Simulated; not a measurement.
# How HfS2 (P-3m1) expands on warming

How much does HfS2 expand with temperature? The starting cell is a computed one from a database.

Calculated with an electronic-structure code; DFT PBEsol, scalar-relativistic, plane waves, PAW; PAW set soft_1.

### 1. Set-up

The structure is trigonal, space group P-3m1 (No. 164). The conventional cell has a = 3.640 Å, b = 3.640 Å, c = 6.056 Å, α = 90.00°, β = 90.00°, γ = 120.00°. Nearest to Hf lie 6 S at 2.54 Å. S has 3 Hf at 2.54 Å nearest. Farther neighbours and most contacts between anions are not listed.

### 2. Probe on a coarse mesh

Before spending time, one coarse run tells the gap and the pressure of the starting cell.

The input, input.yaml:

```yaml
crystal:
  lattice:
    - [3.63966418, 0.0, 0.0]
    - [-1.81983209, 3.1520416411, 0.0]
    - [0.0, 0.0, 6.05556247]
  atoms:
    - { symbol: Hf, position: [0.0, 0.0, 0.0] }
    - { symbol: S, position: [0.66666667, 0.33333333, 0.76395205] }
    - { symbol: S, position: [0.33333333, 0.66666667, 0.23604795] }
kpoints:
  mp_grid: { grid: [6, 6, 4] }
hamiltonian:
  xc: pbesol
  pseudopotentials: { kind: paw, paw: { folder: soft_1 }, xc_functional: pbe }
scf:
  occupations: { method: gaussian, width: 0.1 }
  lower_state_search: "off"
output:
  forces: true
  stress: true
  eigenvalues: true
```

Command:

```sh
dft run input.yaml --threads 18 --pin off --max-ram 92160MiB --backend cuda --events-out ev --progress --plain --runs-dir out --max-vram 78GiB
```

Numbers of over 12 decimals in the logs are rounded to 6 here.

Output:

```text
Engine: dft, aarch64-unknown-linux-gnu
Pseudopotentials: kind: paw
Pseudopotential: Hf, paw, valence charge 26, recommended cutoff 420 eV (normal), soft_1/Hf.paw
Pseudopotential: S, paw, valence charge 6, recommended cutoff 420 eV (normal), soft_1/S.paw
Functional definition: PBEsol
  exchange = pbesol_x
  correlation = pbesol_c
device memory: the entry about to start is reckoned to put 1.0 GiB on a device that reports 182.5 GiB free (of which the cap on the GPU budget leaves the run 78.0 GiB)
GPU FFT provider: cuFFT
GPU libraries: cuBLAS 13.8.1, cuFFT 12.4.0, cuSOLVER 12.3.2
GPU matrix products: emulated (plane waves: as basis.precision tells), large ones in fixed point in workspaces of 1.00 GiB
Crystal: 3 atoms, lattice volume = 69.472 Å³
Basis set: ecut = 420 eV, 1317 PW (Γ), exchange–correlation on 50×50×90 points (8 copies of the dense FFT grid, shifted against one another)
Bands: 23, of which v1, the nominal top of the filled ones, is band 19 counted from 1 (18 counted from 0)
Symmetry: 12 space group operations
Space group: P-3m1 (ITA 164), of the structure as read, at distance tolerance 4.1e-5 Å
k-points: 24 of 144
Non-local potential: Hf, projectors of the file, l = 0: 3, l = 1: 2, l = 2: 2, l = 3: 3
Non-local potential: S, projectors of the file, l = 0: 2, l = 1: 2, l = 2: 1
PAW form: soft (Blöchl's): semilocal exchange-correlation on the pseudo side does not see the compensation charge
PAW frozen core: Hf, regenerated for the run's functional, and the local potential with it (the file was generated under x = pbe(κ = 0.804, μ = 0.219515), c = pbe(β = 0.066725))
PAW frozen core: S, regenerated for the run's functional, and the local potential with it (the file was generated under x = pbe(κ = 0.804, μ = 0.219515), c = pbe(β = 0.066725))
PAW one-centre angular grid: Hf, 590 points (default); XC on 64 Gauss nodes
PAW one-centre angular grid: S, 110 points (default); XC on 64 Gauss nodes
Initial density: superposition of atomic densities (chi_scale 0.1, normalization cell, long waves kept (reshape's long-wave potential 0.09 eV rms))
Initial wavefunctions: pseudopotential atomic-orbital guess
GPU buffer pool allocated for 28125 grid points (all kernels)
GPU transforms: local potential and band sums: pruned to the plane-wave sphere, on 25×25×45
Functional: x = pbesol(κ = 0.804, μ = 0.123457), c = pbesol(β = 0.046)
SCF iter   1: F=—  HF=-17374.953626 eV  |F-HF|=—  |Δ(HF+E_count)|=         —  Δρ=6.01e-2  dr2=7.45e0  ethr=3.10e-3  ⟨swp⟩=6.0  Hψ=2663  notcnv=0
preconditioner: auto → Resta (q_TF=auto, 2.467 Å⁻¹)  ε∞=4.9  [insulator: Δε(μ)=0.545 eV  Ē_g=12.306 eV  σ=0.100 eV  W_gap=1.00  n_scr=22 (ndim 8)  ℏωp=24.4 eV  f_vac=0.057  D(μ)=0.00/eV (n_scr^D=0)  ε∞_Penn≈4.9]
SCF iter   2: F=—  HF=-17373.520312 eV  |F-HF|=—  |Δ(HF+E_count)|=    1.43e0  Δρ=2.26e-2  dr2=5.91e-1  ethr=3.10e-3  ⟨swp⟩=3.1  Hψ=1291  notcnv=0
SCF iter   3: F=—  HF=-17373.348715 eV  |F-HF|=—  |Δ(HF+E_count)|=   1.72e-1  Δρ=1.10e-2  dr2=1.20e-1  ethr=1.56e-3  ⟨swp⟩=2.0  Hψ=1005  notcnv=0
SCF iter   4: F=—  HF=-17373.323879 eV  |F-HF|=—  |Δ(HF+E_count)|=   2.48e-2  Δρ=5.20e-3  dr2=2.05e-2  ethr=3.17e-4  ⟨swp⟩=2.0  Hψ=1104  notcnv=0
SCF iter   5: F=—  HF=-17373.323499 eV  |F-HF|=—  |Δ(HF+E_count)|=   3.80e-4  Δρ=1.69e-3  dr2=2.54e-3  ethr=5.40e-5  ⟨swp⟩=2.0  Hψ=900  notcnv=0
SCF iter   6: F=—  HF=-17373.324447 eV  |F-HF|=—  |Δ(HF+E_count)|=   9.48e-4  Δρ=4.52e-4  dr2=1.84e-4  ethr=6.68e-6  ⟨swp⟩=2.0  Hψ=904  notcnv=0
SCF iter   7: F=—  HF=-17373.324734 eV  |F-HF|=—  |Δ(HF+E_count)|=   2.87e-4  Δρ=1.26e-4  dr2=2.73e-5  ethr=4.84e-7  ⟨swp⟩=2.0  Hψ=1200  notcnv=0
SCF iter   8: F=—  HF=-17373.324815 eV  |F-HF|=—  |Δ(HF+E_count)|=   8.03e-5  Δρ=2.91e-5  dr2=6.72e-7  ethr=7.19e-8  ⟨swp⟩=2.0  Hψ=911  notcnv=0
SCF iter   9: F=-17373.324816 eV  HF=-17373.324816 eV  |F-HF|=1.14e-7  |Δ(HF+E_count)|=   1.49e-6  Δρ=8.22e-6  dr2=5.75e-8  ethr=2.63e-10  ⟨swp⟩=8.1  Hψ=3145  notcnv=0
SCF 1 converged in 9 iterations: F = -17373.324816 eV  dr2 = 5.75e-8
  greatest PAW one-centre occupation: 0.998 electrons in one spin orbital (limit 2), on the Hf atom at site 0 (counted from 0), in its partial waves of l = 0
SCF converged after 9 iterations
Free energy (F): -17373.324816 eV
Harris-Foulkes:  -17373.324816 eV  (|F-HF|=1.14e-7)
Internal energy: -17373.324816 eV  (E = F + TS)
E sigma→0 (E₀):  -17373.324816 eV
Fermi energy:    8.313155 eV
--- Per-component energies (eV) ---
  E_band       = -254.260649
  E_kinetic    = 615.721689
  E_local      = -9753.756359  (includes V_loc(G=0)·N_el)
  E_nonlocal   = 137.145611
  E_hartree    = 4623.402535
  E_xc         = -439.650536
  E_vxc        = -418.481572  (∫ρ·V_xc dr)
  E_paw        = -8761.258370  (= ΣΔE_a)
  E_vpaw       = -81.687929  (= ΣTr[D̂ρ^β])
  E_aug_tail   = 0.000092  (compensation charges beyond the density's cutoff)
  E_ewald      = -3796.304433
  E_core_change = 1.374955  (= ΣΔE_core)
  E_smearing   = -0.000000  (= −TS)
  E_closure    = 0.000000  (closes the sum)
  Σ components = -17373.324816   (vs F -17373.324816, Δ=0.00e0)
--- Forces (eV/Å), atoms counted from 1 ---
  atom   1  Hf     0.00000000     0.00000000    -0.00000000
  atom   2  S      0.00000000     0.00000000     0.01998812
  atom   3  S      0.00000000    -0.00000000    -0.01998812
  max |Σ_I F_I| component: 2.76e-25 eV/Å
--- Stress (GPa, compression-positive) ---
       -1.899890       0.000000       0.000000
        0.000000      -1.899890       0.000000
        0.000000       0.000000      -0.395166
  P = ⅓ Tr σ = -1.3983 GPa (-13.983 kbar)
--- Band table (eV; the first three rows and the last of 24) ---
  k-point 0: bands = [... 15 lower, 4.9978, 7.7234, 7.7568, 7.7568, 9.7182, 9.7182, 10.3958, 13.1081]
  k-point 1: bands = [... 15 lower, 5.0106, 6.9600, 7.7114, 7.7114, 9.7030, 9.7030, 10.5681, 13.4784]
  k-point 2: bands = [... 15 lower, 5.0236, 6.1499, 7.6666, 7.6666, 9.6876, 9.6876, 10.6482, 13.6452]
  k-point 23: bands = [... 15 lower, 4.1277, 5.7203, 6.0075, 6.0075, 10.4763, 11.1582, 11.1582, 13.9522]
```

It took 0.85 s on 1 × NVIDIA GB200 with 18 threads of Arm Neoverse V2, shared host; peak memory 1.1 GiB; 1.7 s of CPU time.

The column dr2 measures how far the density is from self-consistency, as an energy; F and HF (Harris–Foulkes) agree once it is small.

A gap read on the k-mesh alone can miss the band edges.

This step gave:

```yaml
pressure: -1.398 GPa
gap_on_the_k_mesh: 1.114 eV
volume_per_atom: 23.16 Å³/atom
```

The start is under -1.4 GPa at this level and looks like an insulator or semiconductor on this mesh.

### 3. Finding the static equilibrium

The vibrations must be taken about the equilibrium of this functional, not about the starting cell, so the structure is relaxed.

input.yaml, the sections that differ from step 2:

```yaml
kpoints:
  mp_grid: { grid: [9, 9, 6] }
scf:
  occupations: { method: gaussian, width: 0.02 }
  lower_state_search: "off"
relax:
  adjacent_minimum: "off"
  f_tol: 0.005
  max_steps: 80
  cell: { stress_tol: 0.05 }
# crystal, hamiltonian, output: as in step 2
```

Output:

```text
[...]
Crystal: 3 atoms, lattice volume = 69.472 Å³
Basis set: ecut = 420 eV, 1317 PW (Γ), exchange–correlation on 50×50×90 points (8 copies of the dense FFT grid, shifted against one another)
Bands: 23, of which v1, the nominal top of the filled ones, is band 19 counted from 1 (18 counted from 0)
Symmetry: 12 space group operations
[...]
k-points: 62 of 486
[...]
SCF iter   1: F=—  HF=-17374.970329 eV  |F-HF|=—  |Δ(HF+E_count)|=         —  Δρ=6.00e-2  dr2=7.46e0  ethr=3.10e-3  ⟨swp⟩=6.2  Hψ=6728  notcnv=0
[...]
SCF iter   2: F=—  HF=-17373.534527 eV  |F-HF|=—  |Δ(HF+E_count)|=    1.44e0  Δρ=2.26e-2  dr2=5.90e-1  ethr=3.10e-3  ⟨swp⟩=3.3  Hψ=3535  notcnv=0
[...]
SCF iter   9: F=-17373.335547 eV  HF=-17373.335546 eV  |F-HF|=1.11e-7  |Δ(HF+E_count)|=   1.40e-6  Δρ=8.14e-6  dr2=5.75e-8  ethr=2.63e-10  ⟨swp⟩=8.5  Hψ=8085  notcnv=0
SCF 1 converged in 9 iterations: F = -17373.335547 eV  dr2 = 5.75e-8
[...]
relax step   1: F+E_penalty+E_count = -17373.33554653 eV  Δ(F+E_penalty+E_count) = +0.000e0 eV  max|allowed force component| = 1.113e-2 eV/Å  Δτ_max = 0.0000 Å  P = -1.473 GPa  Ω = 69.472 Å³  (9 SCF iters, dr2 threshold 1.00e-7 eV, accepted)
[...]
Crystal: 3 atoms, lattice volume = 65.611 Å³
Basis set: ecut = 420 eV, 1287 PW (Γ), exchange–correlation on 50×50×90 points (8 copies of the dense FFT grid, shifted against one another)
[...]
iter 1 solved again at ethr=3.23e-4 eV; its pass at ethr=3.10e-3 eV (dr2=1.23e-1 eV) is discarded
[...]
SCF iter   2: F=—  HF=-17373.337915 eV  |F-HF|=—  |Δ(HF+E_count)|=   2.43e-2  Δρ=2.62e-3  dr2=1.19e-2  ethr=3.23e-4  ⟨swp⟩=2.6  Hψ=2080  notcnv=0
[...]
SCF iter   8: F=-17373.334451 eV  HF=-17373.334451 eV  |F-HF|=1.02e-8  |Δ(HF+E_count)|=   2.33e-7  Δρ=3.30e-6  dr2=1.08e-8  ethr=4.15e-10  ⟨swp⟩=6.0  Hψ=6830  notcnv=0
SCF 2 converged in 8 iterations: F = -17373.334451 eV  dr2 = 1.08e-8
relax step   2: F+E_penalty+E_count = -17373.33445084 eV  Δ(F+E_penalty+E_count) = +1.096e-3 eV  max|allowed force component| = 1.772e-1 eV/Å  Δτ_max = 0.0636 Å  P = +0.531 GPa  Ω = 65.611 Å³  energy of the carried Pulay correction = +8.935e-4 eV  (8 SCF iters, dr2 threshold 3.00e-7 eV, rejected (line search))
[...]
relax step   3: F+E_penalty+E_count = -17373.34804643 eV  Δ(F+E_penalty+E_count) = -1.250e-2 eV  max|allowed force component| = 1.442e-2 eV/Å  Δτ_max = 0.0298 Å  P = -0.022 GPa  Ω = 67.229 Å³  energy of the carried Pulay correction = +5.129e-4 eV  (10 SCF iters, accepted)
[...]
relax step   4: F+E_penalty+E_count = -17373.34837728 eV  Δ(F+E_penalty+E_count) = -3.308e-4 eV  max|allowed force component| = 1.887e-3 eV/Å  Δτ_max = 0.0081 Å  P = -0.015 GPa  Ω = 66.875 Å³  energy of the carried Pulay correction = +5.954e-4 eV  (7 SCF iters, dr2 threshold 1.30e-8 eV, accepted)
[...]
relax step   5: F+E_penalty+E_count = -17373.34859049 eV  Δ(F+E_penalty+E_count) = -2.132e-4 eV  max|allowed force component| = 5.497e-3 eV/Å  Δτ_max = 0.0080 Å  P = +0.001 GPa  Ω = 66.511 Å³  energy of the carried Pulay correction = +6.806e-4 eV  (6 SCF iters, dr2 threshold 3.21e-8 eV, accepted)
[...]
relax step   6: F+E_penalty+E_count = -17373.34860181 eV  Δ(F+E_penalty+E_count) = -1.132e-5 eV  max|allowed force component| = 1.626e-3 eV/Å  Δτ_max = 0.0002 Å  P = -0.001 GPa  Ω = 66.500 Å³  energy of the carried Pulay correction = +6.832e-4 eV  (5 SCF iters, dr2 threshold 1.89e-9 eV, accepted)
[...]
SCF iter   3: F=—  HF=-17373.347997 eV  |F-HF|=—  |Δ(HF+E_count)|=   2.92e-8  Δρ=1.59e-5  dr2=5.13e-8  ethr=5.09e-10  ⟨swp⟩=2.0  Hψ=2528  notcnv=0
[...]
SCF iter   7: F=-17373.347997 eV  HF=-17373.347997 eV  |F-HF|=1.46e-11  |Δ(HF+E_count)|=  1.46e-11  Δρ=1.61e-7  dr2=2.34e-11  ethr=1.00e-12  ⟨swp⟩=7.0  Hψ=7469  notcnv=0
SCF 7 converged in 7 iterations: F = -17373.347997 eV  dr2 = 2.34e-11
relax step   7: F+E_penalty+E_count = -17373.34799721 eV  Δ(F+E_penalty+E_count) = +6.046e-4 eV  max|allowed force component| = 1.144e-3 eV/Å  Δτ_max = 0.0000 Å  P = -0.006 GPa  Ω = 66.500 Å³  stress off target by 1.64e-2 GPa  SCF on the basis re-selected at this cell (its energy is not comparable with the rows above)  (7 SCF iters)
basis re-selected at this cell: Δ(F+E_penalty+E_count) = +6.046e-4 eV, ΔP = -0.005 GPa vs the last step (what re-selecting the basis moved, of the pressure what is left beyond the Pulay correction that the steps carried, after the strain that the cell walked since its last selection, with what the two solves' SCF thresholds leave and, on support functions, any second-order correction that the steps lacked; it is no measure of the basis error at this ecutwfc). The dense FFT grid was sized anew with the basis: this SCF ran on 25×25×40 points, the steps before it on 25×25×45, so part of this shift can come from that change (see relax.cell in the input reference). [rest of the remark cut]
SCF converged after 7 iterations
Free energy (F): -17373.347997 eV
[...]
Internal energy: -17373.347997 eV  (E = F + TS)
E sigma→0 (E₀):  -17373.347997 eV
Fermi energy:    8.917986 eV
[...]
--- Forces (eV/Å), atoms counted from 1 ---
  atom   1  Hf    -0.00000000    -0.00000000     0.00000000
  atom   2  S     -0.00000000    -0.00000000     0.00114366
  atom   3  S      0.00000000     0.00000000    -0.00114366
  max |Σ_I F_I| component: 2.17e-19 eV/Å
--- Stress (GPa, compression-positive) ---
       -0.000488       0.000000      -0.000000
        0.000000      -0.000488      -0.000000
       -0.000000      -0.000000      -0.016436
  P = ⅓ Tr σ = -0.0058 GPa (-0.058 kbar)
--- Band table (eV; the first three rows and the last of 62) ---
  k-point 0: bands = [... 15 lower, 5.6628, 8.4012, 8.4375, 8.4375, 10.3781, 10.3781, 10.9339, 13.8812]
  k-point 1: bands = [... 15 lower, 5.6714, 7.9475, 8.4068, 8.4068, 10.3683, 10.3683, 11.0809, 13.9816]
  k-point 2: bands = [... 15 lower, 5.6890, 7.0770, 8.3460, 8.3460, 10.3487, 10.3487, 11.2380, 14.1834]
  k-point 61: bands = [... 15 lower, 4.6471, 6.2064, 6.5652, 6.5652, 11.2250, 11.7428, 11.7428, 14.7399]
--- Relaxed structure (6 steps of the walk, 5 accepted, 1 SCFs on fresh bases) ---
  F+E_penalty+E_count = -17373.34799721 eV   max|allowed force component| = 1.144e-3 eV/Å   (the final SCF, on the basis selected at the relaxed cell)
  cell:  # Å, volume = 66.5001 Å³
    - [3.592967, 0, -8.232860951841796e-18]
    - [-1.796484, 3.111601, 4.116430475920902e-18]
    - [-1.3697583440484746e-17, 0, 5.948190]
  atoms:
    - { symbol: Hf, position: [0, 0, 0] }
    - { symbol: S, position: [0.666667, 0.333333, 0.756334] }
    - { symbol: S, position: [0.333333, 0.666667, 0.243666] }
```

It took 4.8 s on 1 × NVIDIA GB200 with 18 threads; peak memory 1.1 GiB.

Step by step:

| step | energy less that of the first step (eV) | largest force component (eV/Å) | pressure (GPa) | volume (Å³) |
| --- | --- | --- | --- | --- |
| 1 | 0.0000 | 0.0111 | -1.47 | 69.47 |
| 2 | 0.0011 | 0.1772 | 0.53 | 65.61 |
| 3 | -0.0125 | 0.0144 | -0.02 | 67.23 |
| 4 | -0.0128 | 0.0019 | -0.02 | 66.87 |
| 5 | -0.0130 | 0.0055 | 0.00 | 66.51 |
| 6 | -0.0131 | 0.0016 | 0.00 | 66.50 |
| 7* | -0.0125 | 0.0011 | -0.01 | 66.50 |

Relaxation steps marked * repeat the geometry before them on a plane-wave basis chosen anew for their cell, so energy and pressure can jump there. Relaxation step 2 was tried and not accepted.

Forces are held to the 12 operations that the run works with; a distortion that breaks them can't arise in this run.

| conventional cell, symmetrised | before | after | change |
| --- | --- | --- | --- |
| a (Å) | 3.640 | 3.593 | -1.3 % |
| b (Å) | 3.640 | 3.593 | -1.3 % |
| c (Å) | 6.056 | 5.948 | -1.8 % |
| volume (Å³/atom) | 23.16 | 22.17 | -4.3 % |

The atoms that moved most (Å, as changes of fractional coordinates times the final cell):

| atom | dx | dy | dz | length |
| --- | --- | --- | --- | --- |
| S2 | 0.000 | 0.000 | -0.045 | 0.045 |
| S3 | 0.000 | 0.000 | 0.045 | 0.045 |

Final coordinates:

```xyz
3
Lattice="3.5930 0.0000 0.0000 -1.7965 3.1116 0.0000 0.0000 0.0000 5.9482" Properties=species:S:1:pos:R:3 pbc="T T T"
Hf    0.0000    0.0000    0.0000
S     1.7965    1.0372    4.4988
S     0.0000    2.0744    1.4494
```

Numbers from this step:

```
pressure          : -0.005804 GPa
gap on the k-mesh : 0.9612 eV
volume per atom   : 22.17 Å³/atom
```

The relaxation ends with a largest force component of 0.0011 eV/Å and a pressure of -0.01 GPa.

### 4. Tight relaxation

The thresholds are tightened for a last relaxation ahead of the phonons, and where mesh or smearing change with them the cell follows.

input.yaml, the sections that differ from step 3:

```yaml
crystal:
  lattice:
    - [3.592967257, 0.0, 0.0]
    - [-1.7964836285, 3.1116009196, 0.0]
    - [0.0, 0.0, 5.9481900939]
  atoms:
    - { symbol: Hf, position: [0.0, 0.0, 0.0] }
    - { symbol: S, position: [0.6666666667, 0.3333333333, 0.7563335256] }
    - { symbol: S, position: [0.3333333333, 0.6666666667, 0.2436664744] }
scf:
  occupations: { method: fixed }
  lower_state_search: "off"
relax:
  adjacent_minimum: "off"
  f_tol: 0.001
  max_steps: 60
  cell: { stress_tol: 0.01 }
# kpoints, hamiltonian, output: as in step 3
```

Output:

```text
[...]
Crystal: 3 atoms, lattice volume = 66.500 Å³
Basis set: ecut = 420 eV, 1291 PW (Γ), exchange–correlation on 50×50×80 points (8 copies of the dense FFT grid, shifted against one another)
Bands: 23, of which v1, the nominal top of the filled ones, is band 19 counted from 1 (18 counted from 0)
Symmetry: 12 space group operations
[...]
--- Relaxed structure (3 steps of the walk, 3 accepted, 1 SCFs on fresh bases) ---
[...]
cell:  # Å, volume = 66.4842 Å³
    - [3.593102, 0, -1.2723019709746823e-19]
    - [-1.796551, 3.111718, 0]
    - [-2.1063075276762346e-19, 0, 5.946323]
  atoms:
    - { symbol: Hf, position: [0, 0, 0.0] }
    - { symbol: S, position: [0.666667, 0.333333, 0.756291] }
    - { symbol: S, position: [0.333333, 0.666667, 0.243709] }
[key lines of the parts left out:]
SCF converged after 10 iterations
Free energy (F): -17373.347998 eV
Fermi energy:    8.441531 eV
P = ⅓ Tr σ = -0.0003 GPa (-0.003 kbar)
```

Wall time 3 s (1 × NVIDIA GB200 with 18 threads); peak memory 1.1 GiB.

Little changed from the start: no atom moved by 0.005 Å and no cell edge by 0.1 %.

Numbers from this step:

- pressure: -2.98e-4 GPa
- gap on the k-mesh: 0.9613 eV
- volume per atom: 22.16 Å³/atom

The residual pressure is -3.0e-4 GPa, small enough for phonons.

(Continued in part 2 of 2.)

[Logs are printed without paths, hosts, clocks, repeated set-up lines and the standing remarks that a program may print on its own settings, such as how far it seeks lower states.]

[Hosts, paths, dates, database ids (printed as entryN), source tags and the programs' standing remarks are cut or masked in the printed files.]

[A step with changed settings may run another functional than the one named; its input shows which.]
